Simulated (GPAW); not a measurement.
Consider Al2ZnSe4 (I-4).

```cif
data_structure
_symmetry_space_group_name_H-M 'P 1'
_symmetry_Int_Tables_number 1
_cell_length_a 6.6966
_cell_length_b 6.6966
_cell_length_c 6.6966
_cell_angle_alpha 131.479
_cell_angle_beta 131.479
_cell_angle_gamma 71.052
_cell_volume 165.04
loop_
_atom_site_label
_atom_site_type_symbol
_atom_site_fract_x
_atom_site_fract_y
_atom_site_fract_z
_atom_site_occupancy
Se1 Se 0.13000 0.62000 0.01000 1
Se2 Se 0.88000 0.87000 0.49000 1
Se3 Se 0.61000 0.12000 0.99000 1
Se4 Se 0.38000 0.39000 0.51000 1
Zn5 Zn 0.00000 0.00000 0.00000 1
Al6 Al 0.50000 0.50000 0.00000 1
Al7 Al 0.75000 0.25000 0.50000 1
```

Absorber: atom 6, with 4 Se at 2.38 Å (tetrahedral, site symmetry -4). Method: GPAW, LDA, full core hole (charged cell), 7-atom cell with 5.5 Å between holes, 5×5×5 k points, dipole transitions, Gaussian full width 0.9 eV up to 4 eV, rising linearly to 3.5 eV at 25 eV.

Question: What does the Al K edge look like?

Main maxima up to 24 eV above the zero (height): 2.1 eV (2.87), 4.4 eV (2.00), 10.9 eV (1.02) and 17.7 eV (0.73). A K edge sees empty p states on the absorber. The total-energy difference plus the lowest empty eigenvalue puts the zero at 1564.94 eV. One term is added: -13.88 eV, since the hole is spin-paired here and a spin-polarised one costs that much less in the free atom (computed apart). The photon energy is then 1551.06 eV. The tabulated edge of the element is 1559 eV. The functional and the charged cell's background leave an error in such absolute values: in the free atom LDA prices this hole 7.2 eV below PBE (computed apart), and PBE is itself good to a few eV.

The Al K spectrum (energy from the lowest empty level; intensity scaled to a mean of 1 over the first 20 eV; polarised curves are means over the symmetry-equivalent atoms):

```tsv
E (eV)	isotropic	ε ⊥ c	ε ∥ c
-2.0	0.00	0.00	0.00
-1.4	0.00	0.00	0.00
-0.8	0.00	0.00	0.00
-0.2	0.01	0.00	0.01
0.4	0.12	0.07	0.22
1.0	0.67	0.56	0.90
1.6	2.05	2.15	1.86
2.2	2.87	3.22	2.17
2.8	2.13	2.12	2.15
3.4	1.71	1.56	1.99
4.0	1.88	1.85	1.95
4.6	1.91	1.89	1.94
5.2	1.11	1.07	1.18
5.8	0.69	0.67	0.74
6.4	0.69	0.64	0.78
7.0	0.68	0.61	0.81
7.6	0.69	0.63	0.81
8.2	0.75	0.71	0.84
8.8	0.81	0.85	0.75
9.4	0.88	0.97	0.71
10.0	0.96	1.02	0.84
10.6	1.02	1.00	1.04
11.2	1.01	0.98	1.08
11.8	0.96	0.96	0.96
12.4	0.91	0.94	0.83
13.0	0.84	0.88	0.76
13.6	0.76	0.78	0.72
14.2	0.70	0.69	0.70
14.8	0.66	0.65	0.69
15.4	0.66	0.64	0.70
16.0	0.68	0.66	0.72
16.6	0.71	0.69	0.75
17.2	0.72	0.70	0.76
17.8	0.73	0.71	0.76
18.4	0.72	0.71	0.74
19.0	0.72	0.71	0.73
19.6	0.71	0.71	0.70
20.2	0.70	0.70	0.68
20.8	0.68	0.69	0.66
21.4	0.67	0.68	0.65
22.0	0.67	0.68	0.65
22.6	0.68	0.68	0.67
23.2	0.69	0.69	0.69
23.8	0.70	0.70	0.72
24.4	0.71	0.70	0.73
25.0	0.71	0.70	0.73
25.6	0.70	0.70	0.71
26.2	0.69	0.70	0.69
26.8	0.69	0.70	0.67
27.4	0.70	0.72	0.66
28.0	0.71	0.73	0.66
28.6	0.71	0.74	0.66
29.2	0.71	0.73	0.66
29.8	0.70	0.72	0.65
30.4	0.69	0.70	0.65
31.0	0.67	0.69	0.65
31.6	0.67	0.67	0.66
```

The crystal has 2 inequivalent Al sites and not all are shown here, while a measurement adds them all. The holes are only 5.5 Å apart, so the shape is probably not converged with cell size; no larger cell was run here. The mesh is coarse (0.26 Å⁻¹ between points), so small maxima may be mesh ripples. Lifetime broadening is put in by hand, and intensities beyond about 20 eV depend on it and on the partial waves; weight that the partial waves miss at high energy is lost. The structure is a published determination, not relaxed.

Run times and hardware (GPAW, LDA, Al2ZnSe4, 7 atoms, cutoff 430 eV), all on 4 MPI ranks of Arm Neoverse V1, shared host:

| run | k-mesh | spectrum's k-mesh | empty bands | core hole | wall time |
| --- | --- | --- | --- | --- | --- |
| SCF | 6×6×6 | – | – | – | 35 s |
| core-level spectrum | 4×4×4 | 5×5×5 | 101 | FCH | 73 s |

[Banner, clock and machine lines of the logs are left out without a mark of their own.]

[Logs are printed without paths, hosts, clocks, repeated set-up lines and the standing remarks that a program may print on its own settings, such as how far it seeks lower states.]

[Hosts, paths, dates, database ids (printed as entryN), source tags and the programs' standing remarks are cut or masked in the printed files.]

[Lists of maxima count a maximum above −3 eV only where it reaches 4 % of the highest in the window and stands out from its surroundings by 2 % of it (1.5 % where it reaches 55 %); shoulders and weaker maxima are passed over, and of the rest the first, up to two pre-edge ones and the few strongest are named.]
